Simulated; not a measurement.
# SiC (P6_3mc):H_i (bond centre, by C), thermodynamic levels from a 108-atom cell

Wanted: the transition levels of a hydrogen interstitial in SiC (P6_3mc), from a cell of 108 host atoms with 1 H put in.

Method: place-levels on r2SCAN runs: charge-transition levels and formation energies with image-charge correction and potential alignment at the atomic sites; PAW set soft_1.

**What experiment says.**

“Charge spill-out and work function of few-layer graphene on SiC(0001)” (2018, arxiv:1806.04908) quotes from earlier work for SiC, 6H (bulk crystal, literature): band gap (indirect gap, experimental literature value) 3.03 eV [Literature value cited in passing in the theory part; temperature and measurement method …].

Most raw output is cut from this account.

## Step 1: The structure

The cell holds 109 atoms: 54 Si, 54 C and 1 H. Cell: a = 9.236 Å, b = 9.236 Å, c = 15.108 Å, α = 90.0°, β = 90.0°, γ = 120.0°. It derives from SiC (space group P6_3mc). Nearest the centre at fractional (0.611, 0.389, 0.521): H109 at 0.00 Å, C59 at 0.94 Å, Si89 at 0.94 Å, Si53 at 2.37 Å, Si101 at 2.37 Å, C47 at 2.37 Å, C95 at 2.37 Å, Si51 at 2.38 Å.

Known beforehand: the electronic dielectric constant, (7.09, 7.09, 7.35), and the static one, (10.43, 10.43, 10.95), computed on the host (DFPT, PBEsol, on the r2SCAN cell), and a cell off the functional's own equilibrium shifts the ionic part.

The cell's shortest repeat is 9.2 Å.

## Step 2: What was run first

Levels follow from differences of total energies between charge states, each relaxed by itself.

Each atom starts 0.05 Å or so off its site in a random direction: a symmetric start keeps its symmetry, and would miss off-centre moves and Jahn–Teller distortions. Forces are taken at one point at (¼, ¼, ¼). The cell holds 1 electron more than the neutral one, with a uniform background that keeps it neutral on the whole.

The sampling was tested on the host first: at the k-points planned (1x1x1 shifted 0.25 0.25 0.25) its energy lies -0.041 eV an atom from the dense-mesh value, a large miss, so this sampling is coarse for the host.

One state's input; the others differ in charge, spin, start and seed, and in occupations where the table says so.

qm1.relax/input.yaml

```yaml
crystal:
  lattice:
    - [9.23599493, 0.0, 0.0]
    - [-4.61799746, 7.99860624, 0.0]
    - [0.0, 0.0, 15.1078644]
  atoms:
    - { symbol: Si, position: [0.11111111, 0.22222222, 0.8329854] }
    - { symbol: Si, position: [0.22222222, 0.11111111, 0.3329854] }
[... 8 atom lines left out ...]
    - { symbol: C, position: [0.22222222, 0.11111111, 0.54152848] }
[... 17 atom lines left out ...]
    - { symbol: Si, position: [0.0, 0.66666667, 0.49972248] }
[... 9 atom lines left out ...]
    - { symbol: Si, position: [0.55555556, 0.11111111, 0.66650102] }
[... 1 atom line left out ...]
    - { symbol: Si, position: [0.33333333, 0.0, 0.49972248] }
[... 3 atom lines left out ...]
    - { symbol: C, position: [0.44444444, 0.22222222, 0.70799668] }
[... 1 atom line left out ...]
    - { symbol: C, position: [0.55555556, 0.11111111, 0.54152848] }
[... 2 atom lines left out ...]
    - { symbol: Si, position: [0.55555556, 0.44444444, 0.3329854] }
    - { symbol: Si, position: [0.55555556, 0.44444444, 0.66650102] }
[... 1 atom line left out ...]
    - { symbol: Si, position: [0.33333333, 0.33333333, 0.49972248] }
[... 2 atom lines left out ...]
    - { symbol: C, position: [0.33333333, 0.33333333, 0.37436694] }
[... 2 atom lines left out ...]
    - { symbol: C, position: [0.55555556, 0.44444444, 0.54152848] }
[... 27 atom lines left out ...]
    - { symbol: Si, position: [0.88888889, 0.44444444, 0.66650102] }
[... 1 atom line left out ...]
    - { symbol: Si, position: [0.66666667, 0.33333333, 0.49972248] }
[... 2 atom lines left out ...]
    - { symbol: C, position: [0.66666667, 0.33333333, 0.37436694] }
    - { symbol: C, position: [0.77777778, 0.55555556, 0.70799668] }
[... 1 atom line left out ...]
    - { symbol: C, position: [0.88888889, 0.44444444, 0.54152848] }
[... 5 atom lines left out ...]
    - { symbol: Si, position: [0.66666667, 0.66666667, 0.49972248] }
[... 2 atom lines left out ...]
    - { symbol: C, position: [0.66666667, 0.66666667, 0.37436694] }
[... 2 atom lines left out ...]
    - { symbol: C, position: [0.88888889, 0.77777778, 0.54152848] }
[... 1 atom line left out ...]
    - { symbol: H, position: [0.611111, 0.388889, 0.520626] }
  host:
    repeats: [3, 3, 1]
    atoms:
      - { symbol: Si, position: [0.33333333, 0.66666667, 0.8329854] }
      - { symbol: Si, position: [0.66666667, 0.33333333, 0.3329854] }
      # ... 10 more atoms of the perfect host
total_charge: -1
basis:
  ecutwfc: 500
  xc_grid: 2
hamiltonian:
  xc: r2scan
  pseudopotentials: { kind: paw, paw: { folder: soft_1 } }
kpoints:
  mp_grid: { grid: [1, 1, 1], shift: [0.25, 0.25, 0.25] }
scf:
  occupations: { method: fixed }
  max_iter: 80
output:
  forces: true
  charged_corrections:
    epsilon: [7.09, 7.09, 7.35]
    static_epsilon: [10.43, 10.43, 10.95]
    defect_position: [0.611111, 0.388889, 0.520626]
relax:
  f_tol: 0.02
  max_steps: 80
  random_displacement: { amplitude: 0.05, seed: 5577 }
checkpoint:
  write: "../qm1.relax.run"
  compress: false
  write_wavefunctions: true
  write_every: 100000
```

Started as:

```
$ dft run input.yaml --threads 8 --pin off --max-ram 15073MiB --backend cpu --events-out ev --progress --plain --runs-dir out
```

The relaxed structure is kept and the sampling changed to a 2×2×2 shifted mesh.

The run of this state that the levels use, under r2SCAN:

qm1.point/input.yaml

```yaml
crystal:
  checkpoint: "../qm1.relax.run"
  host: checkpoint
total_charge: -1
basis:
  ecutwfc: 500
  xc_grid: 2
hamiltonian:
  xc: r2scan
  pseudopotentials: { kind: paw, paw: { folder: soft_1 } }
kpoints:
  mp_grid: { grid: [2, 2, 2], shift: [0.5, 0.5, 0.5] }
scf:
  occupations: { method: fermi_dirac, width: 0.01 }
  max_iter: 80
output:
  forces: true
  eigenvalues: true
  charged_corrections:
    epsilon: [7.09, 7.09, 7.35]
    static_epsilon: [10.43, 10.43, 10.95]
    defect_position: [0.611111, 0.388889, 0.520626]
  eigenstates: { localisation: true }
  populations: true
  band_densities: [{ bands: [v1, v1] }, { bands: [c1, c1] }]
  write_density: true
  write_potential: true
  volumetric_format: npy
checkpoint:
  read: "../qm1.relax.run"
  write: "../qm1.point.run"
  compress: false
  write_wavefunctions: false
  write_every: 100000
```

Relaxations under r2SCAN at one point at (¼, ¼, ¼); times on 8 threads of Arm Neoverse V1, shared host:

```csv
charge,moment (μB),occupations,outcome,steps,largest displacement against the far atoms (Å),time
−1,0,fixed,converged,11,0.75,2.9 min
0,1,fixed,converged,10,0.65,6.1 min
+1,0,fixed,converged,25,1.45,5.4 min
−1,2,fixed,converged,11,0.65,6.7 min
```

Single points under r2SCAN at a 2×2×2 shifted mesh; times on 8 threads of Arm Neoverse V1, shared host:

```csv
charge,moment (μB),occupations,outcome,time
−1,0,fermi-dirac,converged,1.9 min
0,1,fermi-dirac,converged,4.6 min
+1,0,fermi-dirac,converged,1.9 min
−1,2,fermi-dirac,converged,4.9 min
```

Distances (Å) from H109 to the nearest atoms after relaxation with r2SCAN:

```csv
charge,moment (μB),1.,2.,3.,4.,5.,6.
−1,0,C 1.08,Si 1.81,Si 2.32,Si 2.38,Si 2.38,C 2.47
−1,2,C 1.08,Si 1.73,Si 2.28,Si 2.39,Si 2.41,C 2.45
0,1,C 1.08,Si 1.73,Si 2.28,Si 2.39,Si 2.40,C 2.46
+1,0,C 1.12,Si 1.79,Si 1.92,C 2.11,Si 2.22,C 2.22
```

## Step 3: Levels against the band edges, r2SCAN

A charged cell interacts with its images and the background, and its potential has another zero than the host's. place-levels removes the first by a point-charge model, screened by the static dielectric constant since the ions have relaxed around the charge, and the second by comparing potentials at atoms far from the defect.

The host is a run of the defect-free crystal in the same cutoffs, grids and k-points, so that basis and sampling errors cancel in part in the differences. The host is run in a cell of 12 atoms on a matching mesh. Its band edges are searched through the zone by a band path, so the gap is smaller than, or equal to, that on the mesh. Chemical potentials are energies per atom of H (H2 molecule), run with the same functional and cutoff.

levels.point.yaml

```yaml
host:
  run: host.point.run
states: [qm1.point.run, q0_M1.point.run, qp1.point.run, qm1_M2.point.run]
geometry_from:
  qm1.point.run: qm1.relax.run
  q0_M1.point.run: q0_M1.relax.run
  qp1.point.run: qp1.relax.run
  qm1_M2.point.run: qm1_M2.relax.run
  host.point.run: host.relax.run
chemical_potentials:
  H:
    energy: -15.945394
    dataset: "<sha256 of the dataset>"
epsilon: [7.09, 7.09, 7.35]
static_epsilon: [10.43, 10.43, 10.95]
vertical:
  - { from: qm1.point.run, to: qm1.point_neutral.run }
  - { from: qp1.point.run, to: qp1.point_neutral.run }
  - { from: qm1_M2.point.run, to: qm1_M2.point_neutral.run }
```

Started as:

```
$ dft place-levels levels.point.yaml -- --threads 8 --pin off --max-ram 15073MiB
```

It took 0.66 s on 8 threads of Arm Neoverse V1, shared host.

Levels between the charges placed, in eV above the valence top:

```csv
,gap (eV),(+1/0),(0/−1)
r2SCAN,2.37,2.06,2.47
```

Corrections by state:

```csv
charge,moment (μB),image terms and alignment (eV),band filling (eV),ε used,"over the lowest of its charge, as the program ranks them, band filling apart (eV)"
+1,0.0,0.200,-,"principal values (10.43, 10.43, 10.95)",0.000
0,1.0,0.000,-,-,0.000
−1,0.0,0.106,-,"principal values (10.43, 10.43, 10.95)",0.000
−1,2.0,0.054,-,"principal values (10.43, 10.43, 10.95)",0.313
```

The charged structures listed were also run neutral, and place-levels reads from each pair, by the potential or the spins, how wide the charge is by which they differ; that can be the carrier of either run.

```csv
charge,rms radius (Å),spread where it is widest against the cell (Å),wide from (Å),reading
+1,6.1,3.56,1.39,wide
−1,2.7,1.64,1.39,wide
```

The neutral runs of these pairs need not share the spin of the lowest neutral state, and very wide values only mean spread over the cell.

From the program's caveats on the states, each cut to its opening words:

- charge +1: it parts from the run at its places by a charge that spreads by about 3.6 Å along one vector (1.4 Å or more is wide), by its potential at epsilon [7.09, 7.09, [...]
- charge 0 (1 μB), −1 (2 μB): flagged: stability check not made
- charge −1: it parts from the run at its places by a charge that spreads by about 1.6 Å along one vector (1.4 Å or more is wide), by its potential at epsilon [7.09, 7.09, [...]
- charge −1 (2 μB): it parts from the run at its places by a charge that spreads by about 3.9 Å along one vector (1.4 Å or more is wide), by its potential at epsilon [7.09, 7.09, [...]
- charge −1 (2 μB): its alignment with the host at atomic sites is doubtful: the mean over the far sites moves by -0.1033 eV from their farther parts to their nearer, more than [...]
- charge −1 (2 μB): its moments are held at its close (magnetization.spin_locking), by a field of 0.150 eV a Bohr magneton, and its energy and levels are of the state that this [...]

Chemical potentials of the elements' reference phases, run alike. Formation energies (elemental references), with the Fermi level at the valence top and at the conduction bottom (gap 2.37 eV):

```csv
charge,at valence top (eV),at conduction bottom (eV),correction included (eV)
+1,1.16,3.53,0.20
0,3.22,3.22,0.00
−1,5.69,3.32,0.11
```

```
Fermi level (eV)  lowest formation energy (eV)
            0.00                          1.16
            0.22                          1.37
            0.43                          1.59
            0.65                          1.80
            0.86                          2.02
            1.08                          2.23
            1.29                          2.45
            1.51                          2.66
            1.72                          2.88
            1.94                          3.09
            2.15                          3.22
            2.37                          3.22
```

## Step 4: Effect of the sampling

The relaxations' own energies give the levels at their sampling, for comparison.

levels.relax_mesh.yaml

```yaml
host:
  run: host.relax.run
states: [qm1.relax.run, q0_M1.relax.run, qp1.relax.run, qm1_M2.relax.run]
chemical_potentials:
  H:
    energy: -15.945394
    dataset: "<sha256 of the dataset>"
```

Started as:

```
$ dft place-levels levels.relax_mesh.yaml -- --threads 8 --pin off --max-ram 15073MiB
```

Elapsed: 0.2 s, on 8 threads.

Levels between neighbouring charges, in eV above the valence top:

```csv
,gap (eV),(+1/0),(0/−1)
"one point at (¼, ¼, ¼)",2.38,2.15,2.52
a 2×2×2 shifted mesh,2.37,2.06,2.47
```

Going from one point at (¼, ¼, ¼) to a 2×2×2 shifted mesh moves the levels that carry no band-filling term by up to 0.09 eV and formation energies against the elements by up to 0.13 eV.

## Step 5: Outcome

```json
{"gap of the host": "2.37 eV (r2SCAN)", "level (plus 1/0)": "2.06 eV above the valence top", "level (0/minus 1)": "2.47 eV above the valence top, past the conduction bottom", "lowest of the charges placed, just above the valence top (0.02 eV)": "+1", "lowest of the charges placed, just below the conduction bottom (0.02 eV)": "0", "lowest formation energy at mid-gap of the charges run, elemental references": "2.34 eV"}
```

**Reading.** Of the charges placed (−1, 0 and +1), the lowest changes at 2.06 eV (+1/0) above the valence top, in a gap of 2.37 eV. (0/−1) lies 0.10 eV from a band edge, less than the doubt on such levels. Charges above +1 were not placed, so these runs say nothing of levels that involve them. States placed: +1 at 0 μB; 0 at 1 μB; −1 at 0 μB and 2 μB. Other spin states or structures, where not listed, weren't placed. At charge +1 the atom put in ends up to 1.4 Å from its starting place, so the name tells the start alone and the levels can join different sites. H is taken at its element; compounds, which aren't counted here, bound the chemical potentials and would shift these formation energies. Going from one point at (¼, ¼, ¼) to a 2×2×2 shifted mesh moves the levels that carry no band-filling term by up to 0.09 eV and formation energies against the elements by up to 0.13 eV. The program doubts the alignment of potentials for at least one state, a sign that the cell is small. What this leaves open: r2SCAN makes the gap too small and tends to spread out bound carriers; force components of up to 0.26 eV/Å remain in a run at the final settings.

Computed beside measured:

```
                             quantity  measured           r2SCAN
band gap (least gap of the host) (eV)      3.03  2.37 (-0.66 eV)
```

Measured values from arxiv:1806.04908 (2018).

How well it matches: The band gap is off by -0.66 eV: a clear miss. Local and semilocal functionals usually give gaps below the measured ones. Zero-point and thermal motion shift the measured gap.

[Logs are printed without paths, hosts, clocks, repeated set-up lines and the standing remarks that a program may print on its own settings, such as how far it seeks lower states.]

[Hosts, paths, dates, database ids (printed as entryN), source tags and the programs' standing remarks are cut or masked in the printed files.]

[Where a table of states has a column of steps, it counts the stored structures, which are thinned; the runs took as many ionic steps or more.]

[A defect's name tells the site on which it was built; relaxed atoms can leave that site.]

[For some hosts the program warned that the k-mesh of the response run may be too coarse for force constants and the static dielectric constant; such warnings are not shown here.]
